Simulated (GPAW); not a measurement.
# CdMoO4 (I4_1/a): G0W0 with GPAW, start to end

Wanted: ground state, empty states, screening and self-energy for CdMoO4 (I4_1/a).

Method: LDA and many-body steps on it, plane waves, in GPAW 26.7.0.

## 1. Set-up

The structure is tetragonal, space group I4_1/a (No. 88). The conventional cell has a = 5.156 Å, b = 5.156 Å, c = 11.196 Å, α = 90.00°, β = 90.00°, γ = 90.00°. Cd has 8 O at 2.40 to 2.44 Å nearest. Mo has 4 O at 1.75 Å nearest. Nearest to O lie 1 Mo at 1.75 Å and 2 Cd at 2.40 to 2.44 Å. Farther neighbours and most contacts between anions are not listed.

Structure file:

```cif
data_structure
_symmetry_space_group_name_H-M 'P 1'
_symmetry_Int_Tables_number 1
_cell_length_a 6.6806
_cell_length_b 6.6806
_cell_length_c 6.6806
_cell_angle_alpha 134.601
_cell_angle_beta 134.601
_cell_angle_gamma 66.150
_cell_volume 148.82
loop_
_atom_site_label
_atom_site_type_symbol
_atom_site_fract_x
_atom_site_fract_y
_atom_site_fract_z
_atom_site_occupancy
Cd1 Cd 0.75000 0.25000 0.50000 1
Cd2 Cd 0.00000 0.00000 0.00000 1
Mo3 Mo 0.25000 0.75000 0.50000 1
Mo4 Mo 0.50000 0.50000 0.00000 1
O5 O 0.00810 0.90710 0.58100 1
O6 O 0.65710 0.57610 0.39900 1
O7 O 0.32610 0.42710 0.41900 1
O8 O 0.17710 0.25810 0.60100 1
O9 O 0.74190 0.34290 0.91900 1
O10 O 0.09290 0.67390 0.10100 1
O11 O 0.42390 0.82290 0.08100 1
O12 O 0.57290 0.99190 0.89900 1
```

The cell and positions come from the Crystallography Open Database and are kept as given unless a step says otherwise.

## 2. Ground state

This step: GPAW 26.7.0; DFT, LDA, plane waves, PAW.

The ground-state density comes first.

run.py

```python
import json
import numpy as np
from gpaw.mpi import world
from ase import Atoms
from gpaw import GPAW, PW, FermiDirac

atoms = Atoms(['Cd', 'Cd', 'Mo', 'Mo', 'O', 'O', 'O', 'O', 'O', 'O', 'O', 'O'],
    cell=[[-2.5780000000, 2.5780000000, 5.5980000000],
      [2.5780000000, -2.5780000000, 5.5980000000],
      [2.5780000000, 2.5780000000, -5.5980000000]],
    scaled_positions=[[0.7500000000, 0.2500000000, 0.5000000000],
      [0.0000000000, 0.0000000000, 0.0000000000],
      [0.2500000000, 0.7500000000, 0.5000000000],
      [0.5000000000, 0.5000000000, 0.0000000000],
      [0.0081000000, 0.9071000000, 0.5810000000],
      [0.6571000000, 0.5761000000, 0.3990000000],
      [0.3261000000, 0.4271000000, 0.4190000000],
      [0.1771000000, 0.2581000000, 0.6010000000],
      [0.7419000000, 0.3429000000, 0.9190000000],
      [0.0929000000, 0.6739000000, 0.1010000000],
      [0.4239000000, 0.8229000000, 0.0810000000],
      [0.5729000000, 0.9919000000, 0.8990000000]],
    pbc=(True, True, True))
calc = GPAW(mode=PW(600),
    xc='LDA',
    kpts={'size': (6, 6, 6), 'gamma': True},
    occupations=FermiDirac(0.001),
    nbands=-12,
    convergence={'density': 1e-6, 'bands': -3},
    maxiter=100,
    txt='gs.txt')
atoms.calc = calc
res = {'energy': atoms.get_potential_energy()}
kpts = calc.get_ibz_k_points()
res['kpts'] = kpts
res['eigenvalues'] = [calc.get_eigenvalues(kpt=k) for k in range(len(kpts))]
res['n_electrons'] = calc.get_number_of_electrons()
calc.write('gs.gpw')

if world.rank == 0:
    with open('result.json', 'w') as f:
        json.dump(res, f, default=lambda x: x.tolist())
```

The run is started by

```sh
$ mpirun -n 8 gpaw python run.py
```

Numbers of over 12 decimals in the logs are rounded to 6 here.

The program printed:

```text
__  _  _
 | _ |_)|_||  |
 |__||  | ||/\| - 26.7.0

Input parameters:
  mode=PW(ecut=600.0),
  convergence={'density': 1e-06, 'bands': -3},
  kpts=MonkhorstPack(size=(6, 6, 6), gamma=True),
  maxiter=100,
  nbands=-12,
  occupations=Occupations(name='fermi-dirac', width=0.001, fixmagmom=False),
  xc=XC(name='LDA')
  [... matrices ...]
Diagonalizing LCAO Hamiltonian
Converting LCAO to pw mode

          O
        MoO
                 O
         Cd
           O OMo
           O
                 O

        Cd   O

Atoms  # Å, Bohr magnetons
|    | symbol |         x |         y |         z |    initial magnetic moments |
|  0 |     Cd | -0.000000 |  2.578000 |  2.799000 | ( 0.0000,  0.0000,  0.0000) |
|  1 |     Cd |  0.000000 |  0.000000 |  0.000000 | ( 0.0000,  0.0000,  0.0000) |
|  2 |     Mo |  2.578000 |  0.000000 |  2.799000 | ( 0.0000,  0.0000,  0.0000) |
|  3 |     Mo |  0.000000 |  0.000000 |  5.598000 | ( 0.0000,  0.0000,  0.0000) |
|  4 |      O |  3.815440 | -0.819804 |  1.870852 | ( 0.0000,  0.0000,  0.0000) |
|  5 |      O |  0.819804 |  1.237440 |  4.669852 | ( 0.0000,  0.0000,  0.0000) |
|  6 |      O |  1.340560 |  0.819804 |  1.870852 | ( 0.0000,  0.0000,  0.0000) |
|  7 |      O |  1.758196 |  1.340560 | -0.928148 | ( 0.0000,  0.0000,  0.0000) |
|  8 |      O |  1.340560 |  3.397804 |  0.928148 | ( 0.0000,  0.0000,  0.0000) |
|  9 |      O |  1.758196 | -1.237440 |  3.727148 | ( 0.0000,  0.0000,  0.0000) |
| 10 |      O |  1.237440 | -0.819804 |  6.526148 | ( 0.0000,  0.0000,  0.0000) |
| 11 |      O |  3.397804 |  1.237440 |  3.727148 | ( 0.0000,  0.0000,  0.0000) |

Unit cell  # Å
| periodic |         x |         y |         z |  lengths |     angles |
|      yes | -2.578000 |  2.578000 |  5.598000 | 6.680552 | 134.601214 |
|      yes |  2.578000 | -2.578000 |  5.598000 | 6.680552 | 134.601214 |
|      yes |  2.578000 |  2.578000 | -5.598000 | 6.680552 |  66.150458 |

Number of symmetries: 4
Symmetry operations  # r_c * U_cc + t_c -> r_c
|   | kind |            matrix            |
| 0 |  E   |  1, 0, 0,  0, 1, 0,  0, 0, 1 |
| 1 |  C2  |  0, 1, 0,  1, 0, 0, -1,-1,-1 |
| 2 |  S4  |  0, 0, 1, -1,-1,-1,  0, 1, 0 |
| 3 |  S4  | -1,-1,-1,  0, 0, 1,  1, 0, 0 |

BZ-sampling:
  Number of BZ points: 216
  Number of IBZ points: 36

  Monkhorst-Pack size: [6, 6, 6]
  Monkhorst-Pack shift: [0.083333, 0.083333, 0.083333]

K-points  # in reciprocal-cell coordinates
|     |                                coordinates |     weight |
|   0 | (  0.00000000,   0.00000000,   0.00000000) | 0.00462963 |
|   1 | (  0.16666667,  -0.16666667,   0.00000000) | 0.01851852 |
|   2 | (  0.16666667,  -0.16666667,   0.16666667) | 0.01851852 |
|   3 | (  0.16666667,   0.00000000,   0.00000000) | 0.03703704 |
|   4 | (  0.16666667,   0.16666667,  -0.16666667) | 0.00925926 |
|   5 | (  0.33333333,  -0.33333333,  -0.16666667) | 0.01851852 |
|   6 | (  0.33333333,  -0.33333333,   0.00000000) | 0.01851852 |
|   7 | (  0.33333333,  -0.33333333,   0.16666667) | 0.01851852 |
|   8 | (  0.33333333,  -0.33333333,   0.33333333) | 0.01851852 |
|   9 | (  0.33333333,  -0.16666667,  -0.16666667) | 0.03703704 |
| ... |                                            |            |
|  35 | (  0.50000000,   0.50000000,   0.50000000) | 0.00462963 |

Plane wave coefficients: 4994
Cutoff: 600.0 eV

Spin-components: 1 (collinear spins)
Bands:           62
Projectors:      64
Spin-degeneracy: 2
Datatype:        complex128

  Storage: CPU
  Wave functions: 177_381_504 bytes (22_172_688 per core)
  Projectors: 108_717_696 bytes (13_589_712 per core)
  [... matrices ...]
Parallelization:
  kpt:    4
  domain: 2
  band:   1

Density:
  Valence electrons: 100.0
  Components: 1
  Grid points: [40 40 40]
  Charge: 0.0  # |e|

Potential:
  Grid points: [40 40 40]

species:
  Cd:
    name:    Cadmium
    Z:       48.0
    valence: 12
    core:    36
    charge:  0.0  # [|e|]
    compensation charges:
      type: gauss
      rc: 0.38  # [Å]
      lmax: 2
    cutoffs:
      filter: 2.12  # [Å]
      core: 2.62  # [Å]
    projectors
    | kind |    occ | energy [eV] | rcut [Å] |
    |   5s |  2.000 |      -5.950 |    1.191 |
    |   5p |  0.000 |      -1.328 |    1.228 |
    |   4d | 10.000 |     -11.904 |    1.164 |
    |    s |        |      21.261 |    1.191 |
    |    p |        |      25.883 |    1.228 |
    |    d |        |      15.307 |    1.164 |

    Using partial waves for Cd as LCAO basis

  Mo:
    name:    Molybdenum
    Z:       42.0
    valence: 14
    core:    28
    charge:  0.0  # [|e|]
    compensation charges:
      type: gauss
      rc: 0.38  # [Å]
      lmax: 2
    cutoffs:
      filter: 2.16  # [Å]
      core: 1.42  # [Å]
    projectors
    | kind |    occ | energy [eV] | rcut [Å] |
    |   4s |  2.000 |     -64.384 |    1.238 |
    |   5s |  1.000 |      -4.319 |    1.238 |
    |   4p |  6.000 |     -38.595 |    1.296 |
    |   5p |  0.000 |      -1.161 |    1.296 |
    |   4d |  5.000 |      -3.933 |    1.296 |
    |    d |        |      23.278 |    1.296 |

    Using partial waves for Mo as LCAO basis

  O:
    name:    Oxygen
    Z:       8.0
    valence: 6
    core:    2
    charge:  0.0  # [|e|]
    compensation charges:
      type: gauss
      rc: 0.21  # [Å]
      lmax: 2
    cutoffs:
      filter: 1.17  # [Å]
      core: 0.83  # [Å]
    projectors
    | kind |    occ | energy [eV] | rcut [Å] |
    |   2s |  2.000 |     -23.752 |    0.688 |
    |   2p |  4.000 |      -9.195 |    0.598 |
    |    s |        |       3.459 |    0.688 |
    |    p |        |      18.016 |    0.598 |
    |    d |        |       0.000 |    0.619 |

    Using partial waves for O as LCAO basis

Reference energy: -540334.823926  # eV

eigensolver:
  PPCG
  Converge bands: -3
  niter=2

density mixing:
  MSR1-Mixer
  Pratt-step length: 0.05
  Maximum mixing coefficient: 0.75
  Old densities: 10
  SVD Regularization: 0.005
  Good broyden scale: 1.0
  Trust region scale: 1.0
  Backstep threshold: 4.0
  History deletion threshold: 6.0
  Fourier metric: weight=20.0, sigma=0.015

occupation numbers:
  Fermi-Dirac:
    width: 0.0010  # eV

poisson solver:
  ecut: 4800.0  # eV

xc functional:
  name: None

Initialization done in: 7.221 s

convergence criteria:
- Maximum integral of absolute [dens]ity change: 1e-06 electrons / valence electron
- Maximum [total energy] change in last 3 cyles: 0.0005 eV / valence electron
- Maximum integral of absolute [eigenst]ate change: 4e-08 eV^2 / valence electron
maximum number of iterations: 100

SCF iterations
|iter     |     time |      energy | eigst |  dens |
|iter:   1|  | -117.420828 | +0.55 |       |
|iter:   2|  | -110.783701 | -0.68 | -0.79 |
|iter:   3|  |  -97.455844 | +0.25 | -0.86 |
|iter:   4|  |  -97.029581 | -0.80 | -1.45 |
|iter:   5|  |  -96.882973 | -1.73 | -1.64 |
|iter:   6|  |  -96.868457 | -2.34 | -2.09 |
|iter:   7|  |  -96.868267c| -2.93 | -2.84 |
|iter:   8|  |  -96.868265c| -3.42 | -3.60 |
|iter:   9|  |  -96.868266c| -3.77 | -4.12 |
|iter:  10|  |  -96.868266c| -4.19 | -4.79 |
|iter:  11|  |  -96.868266c| -4.68 | -5.45 |
|iter:  12|  |  -96.868266c| -5.07 | -6.02c|
|iter:  13|  |  -96.868266c| -5.60 | -6.67c|
|iter:  14|  |  -96.868266c| -6.03 | -7.40c|
|iter:  15|  |  -96.868266c| -6.48 | -8.17c|
|iter:  16|  |  -96.868266c| -6.89 | -8.69c|
|iter:  17|  |  -96.868266c| -7.25 | -9.22c|
|iter:  18|  |  -96.868266c| -7.63c| -9.76c|

Converged in 18 steps
SCF loop duration: 90.240 s (5.013 s/step)
Energy contributions relative to reference atoms: (reference = -540334.823926)
  [... matrices ...]
Energy contributions:
  Kinetic:          76.540070
  Coulomb:         -90.189918
  Zero:             -0.789707
  External:          0.000000
  Xc:              -82.428711
  Entropy:          -0.000000
  Spinorbit:         0.000000
  ----------------------------
  Free energy:     -96.868266
  Extrapolated:    -96.868266

dipole moment: (-0.030054, -36.369101, 3.033539)  # |e|*Ang

Fermi level: 4.979
Eigenvalues  # (at kpt = [0.000, 0.000, 0.000])
| band index |      eig [eV] | occ [0-2] |
|          0 |       -56.588 |     2.000 |
|        ... |               |           |
|         42 |         3.154 |     2.000 |
|         43 |         3.154 |     2.000 |
|         44 |         3.174 |     2.000 |
|         45 |         3.180 |     2.000 |
|         46 |         3.670 |     2.000 |
|         47 |         3.917 |     2.000 |
|         48 |         4.130 |     2.000 |
|         49 |         4.130 |     2.000 |
|         50 |         6.532 |     0.000 |
[...]
|         54 |         8.815 |     0.000 |
|         55 |        10.336 |     0.000 |
|         56 |        10.336 |     0.000 |
|         57 |        10.576 |     0.000 |
|        ... |               |           |
|         61 |        11.636 |     0.000 |

Gap: 2.355 eV
Transition (v -> c):
  (s=0, k=31, n=49, [0.50, 0.33, 0.50]) -> (s=0, k=4, n=50, [0.17, 0.17, -0.17])
Direct/indirect transitions are different
Direct gap: 2.402 eV
Transition at: (s=0, k=0, n=49, [0.00, 0.00, 0.00])
# Writing to gs.gpw (mode='')
  [... matrices ...]
```

The job ended after 100 s (8 MPI ranks of Arm Neoverse V1, shared host; peak memory 2.1 GiB; 13 min of CPU time).

This step gave:

```
total energy               : -96.8683 eV
gap                        : 2.355 eV
k of the valence top       : 0.5, 0.3333, 0.5
k of the conduction bottom : 0.1667, 0.1667, -0.1667
least direct gap           : 2.402 eV
```

The gap is indirect, with the least direct gap 0.05 eV higher.

## 3. Bands along the symmetry lines

The cheap functional maps the bands first; the places of the edges decide which points the dearer methods must see.

run.py

```python
import json
import numpy as np
from gpaw.mpi import world
from gpaw import GPAW

path = [[0.000000, 0.000000, 0.000000],
    [0.000000, 0.000000, 0.062500],
    [0.000000, 0.000000, 0.125000],
    [0.000000, 0.000000, 0.187500],
    [0.000000, 0.000000, 0.250000],
    [0.000000, 0.000000, 0.312500],
    [0.000000, 0.000000, 0.375000],
    [0.000000, 0.000000, 0.437500],
    [0.000000, 0.000000, 0.500000],
    [0.031250, 0.031250, 0.468750],
    [0.062500, 0.062500, 0.437500],
    [0.093750, 0.093750, 0.406250],
    [0.125000, 0.125000, 0.375000],
    [0.156250, 0.156250, 0.343750],
    [0.187500, 0.187500, 0.312500],
    [0.218750, 0.218750, 0.281250],
    [0.250000, 0.250000, 0.250000],
    [0.218750, 0.281250, 0.218750],
    [0.187500, 0.312500, 0.187500],
    [0.156250, 0.343750, 0.156250],
    [0.125000, 0.375000, 0.125000],
    [0.093750, 0.406250, 0.093750],
    [0.062500, 0.437500, 0.062500],
    [0.031250, 0.468750, 0.031250],
    [0.000000, 0.500000, 0.000000],
    [0.000000, 0.437500, 0.000000],
    [0.000000, 0.375000, 0.000000],
    [0.000000, 0.312500, 0.000000],
    [0.000000, 0.250000, 0.000000],
    [0.000000, 0.187500, 0.000000],
    [0.000000, 0.125000, 0.000000],
    [0.000000, 0.062500, 0.000000],
    [0.000000, 0.000000, 0.000000],
    [0.062500, 0.062500, -0.062500],
    [0.125000, 0.125000, -0.125000],
    [0.187500, 0.187500, -0.187500],
    [0.250000, 0.250000, -0.250000],
    [0.312500, 0.312500, -0.312500],
    [0.375000, 0.375000, -0.375000],
    [0.437500, 0.437500, -0.437500],
    [0.500000, 0.500000, -0.500000],
    [0.475378, 0.524622, -0.475378],
    [0.450755, 0.549245, -0.450755],
    [0.426133, 0.573867, -0.426133],
    [0.401510, 0.598490, -0.401510],
    [0.376888, 0.623112, -0.376888],
    [0.352265, 0.647735, -0.352265],
    [0.327643, 0.672357, -0.327643],
    [0.303020, 0.696980, -0.303020],
    [-0.303020, 0.303020, 0.303020],
    [-0.265143, 0.265143, 0.265143],
    [-0.227265, 0.227265, 0.227265],
    [-0.189388, 0.189388, 0.189388],
    [-0.151510, 0.151510, 0.151510],
    [-0.113633, 0.113633, 0.113633],
    [-0.075755, 0.075755, 0.075755],
    [-0.037878, 0.037878, 0.037878],
    [0.000000, 0.000000, 0.000000],
    [0.000000, 0.000000, 0.500000],
    [-0.013255, 0.013255, 0.500000],
    [-0.026510, 0.026510, 0.500000],
    [-0.039765, 0.039765, 0.500000],
    [-0.053020, 0.053020, 0.500000],
    [-0.066275, 0.066275, 0.500000],
    [-0.079530, 0.079530, 0.500000],
    [-0.092785, 0.092785, 0.500000],
    [-0.106040, 0.106040, 0.500000],
    [0.500000, 0.500000, -0.106040],
    [0.500000, 0.500000, -0.155285],
    [0.500000, 0.500000, -0.204530],
    [0.500000, 0.500000, -0.253775],
    [0.500000, 0.500000, -0.303020],
    [0.500000, 0.500000, -0.352265],
    [0.500000, 0.500000, -0.401510],
    [0.500000, 0.500000, -0.450755],
    [0.500000, 0.500000, -0.500000]]
calc = GPAW('gs.gpw').fixed_density(kpts=path,
    symmetry='off',
    nbands=60,
    convergence={'bands': 56},
    txt='bands.txt')
res = {}
kpts = calc.get_ibz_k_points()
res['kpts'] = kpts
res['eigenvalues'] = [calc.get_eigenvalues(kpt=k) for k in range(len(kpts))]
res['n_electrons'] = calc.get_number_of_electrons()

if world.rank == 0:
    with open('result.json', 'w') as f:
        json.dump(res, f, default=lambda x: x.tolist())
```

The run is started by

```sh
$ mpirun -n 8 gpaw python run.py
```

The program printed:

```text
Diagonalizing LCAO Hamiltonian
Converting LCAO to pw mode
convergence criteria:
- Maximum integral of absolute [eigenst]ate change: 4e-08 eV^2 / valence electron
maximum number of iterations: 100

SCF iterations
|iter     |     time |      energy | eigst |  dens |
|iter:   1|  |             | +0.54 |       |
|iter:   2|  |             | -0.97 |       |
|iter:   3|  |             | -2.07 |       |
[...]
|iter:  15|  |             | -6.99 |       |
|iter:  16|  |             | -7.31 |       |
|iter:  17|  |             | -7.54c|       |
SCF steps: 17
  __  _  _
 | _ |_)|_||  |
 |__||  | ||/\| - 26.7.0

Input parameters:
  mode=PW(ecut=600.0),
  convergence={'bands': 56},
  gpts=array([40, 40, 40]),
  kpts=KPoints(kpts=array([[ 0.      ,  0.      ,  0.      ],
         [ 0.      ,  0.      ,  0.0625  ],
         [ 0.      ,  0.      ,  0.125   ],
         [ 0.      ,  0.      ,  0.1875  ],
[...]
[ 0.475378,  0.524622, -0.475378],
         [ 0.450755,  0.549245, -0.450755],
         [ 0.426133,  0.573867, -0.426133],
[...]
[ 0.376888,  0.623112, -0.376888],
         [ 0.352265,  0.647735, -0.352265],
         [ 0.327643,  0.672357, -0.327643],
[...]
[-0.30302 ,  0.30302 ,  0.30302 ],
         [-0.265143,  0.265143,  0.265143],
         [-0.227265,  0.227265,  0.227265],
         [-0.189388,  0.189388,  0.189388],
         [-0.15151 ,  0.15151 ,  0.15151 ],
         [-0.113633,  0.113633,  0.113633],
         [-0.075755,  0.075755,  0.075755],
         [-0.037878,  0.037878,  0.037878],
[...]
[-0.013255,  0.013255,  0.5     ],
         [-0.02651 ,  0.02651 ,  0.5     ],
         [-0.039765,  0.039765,  0.5     ],
         [-0.05302 ,  0.05302 ,  0.5     ],
         [-0.066275,  0.066275,  0.5     ],
         [-0.07953 ,  0.07953 ,  0.5     ],
         [-0.092785,  0.092785,  0.5     ],
         [-0.10604 ,  0.10604 ,  0.5     ],
[...]
[ 0.5     ,  0.5     , -0.155285],
[...]
[ 0.5     ,  0.5     , -0.253775],
         [ 0.5     ,  0.5     , -0.30302 ],
         [ 0.5     ,  0.5     , -0.352265],
         [ 0.5     ,  0.5     , -0.40151 ],
         [ 0.5     ,  0.5     , -0.450755],
         [ 0.5     ,  0.5     , -0.5     ]])),
  maxiter=100,
  nbands=60,
  occupations=Occupations(name='fermi-dirac', width=0.001, fixmagmom=False),
  parallel={},
  symmetry=Symmetry(point_group=False, time_reversal=False),
  xc=XC(name='LDA')
```

The job ended after 2.8 min (8 MPI ranks; peak memory 3.1 GiB).

Numbers from this step:

```
gap                        : 2.341 eV
k of the valence top       : 0.4015, 0.5985, -0.4015
k of the conduction bottom : 0.125, 0.125, -0.125
least direct gap           : 2.402 eV
```

The gap is 2.341 eV, −0.014 eV from the run before at this level.

Electronic bands along the path, in eV, zero at the top of the highest filled band:

```tsv
point	band 47	band 48	band 49	band 50	band 51	band 52	band 53	band 54
Γ	-0.51	-0.27	-0.05	-0.05	2.35	3.92	3.94	4.35
halfway	-0.56	-0.45	-0.40	-0.09	3.19	4.03	4.10	4.25
X	-0.54	-0.54	-0.48	-0.48	4.08	4.08	4.33	4.33
halfway	-0.56	-0.56	-0.50	-0.50	4.08	4.08	4.32	4.32
P	-0.59	-0.59	-0.51	-0.51	4.09	4.09	4.31	4.31
halfway	-0.69	-0.49	-0.42	-0.24	3.72	3.96	4.13	4.26
N	-0.62	-0.51	-0.35	-0.21	3.54	3.69	3.98	4.05
halfway	-0.62	-0.28	-0.19	-0.12	2.83	3.75	4.05	4.33
Γ	-0.51	-0.27	-0.05	-0.05	2.35	3.92	3.94	4.35
halfway	-0.46	-0.11	-0.11	-0.08	2.36	3.48	4.05	4.35
M	-0.24	-0.24	-0.12	-0.12	2.71	2.71	4.26	4.26
halfway	-0.31	-0.31	-0.18	0.00	2.92	2.98	4.19	4.24
S	-0.53	-0.48	-0.27	-0.12	3.38	3.51	4.03	4.12
jump to S0	-0.53	-0.48	-0.27	-0.12	3.38	3.51	4.03	4.12
halfway	-0.44	-0.34	-0.31	-0.14	3.00	3.79	4.03	4.30
Γ	-0.51	-0.27	-0.05	-0.05	2.35	3.92	3.94	4.35
jump to X	-0.54	-0.54	-0.48	-0.48	4.08	4.08	4.33	4.33
halfway	-0.62	-0.51	-0.48	-0.39	4.00	4.13	4.25	4.34
R	-0.74	-0.45	-0.44	-0.32	3.87	4.10	4.16	4.32
jump to G	-0.74	-0.45	-0.44	-0.32	3.87	4.10	4.16	4.32
halfway	-0.47	-0.28	-0.14	-0.10	3.09	3.27	4.15	4.26
M	-0.24	-0.24	-0.12	-0.12	2.71	2.71	4.26	4.26
```

[end of part 1 of 2]

[Paths, hosts, dates, memory and timing lines, banners, echoed tables and standing remarks are left out of the program output.]

[Logs are printed without paths, hosts, clocks, repeated set-up lines and the standing remarks that a program may print on its own settings, such as how far it seeks lower states.]

[Runs of the session that timed out or met a known fault of the program may be left out.]

[Hosts, paths, dates, database ids (printed as entryN), source tags and the programs' standing remarks are cut or masked in the printed files.]
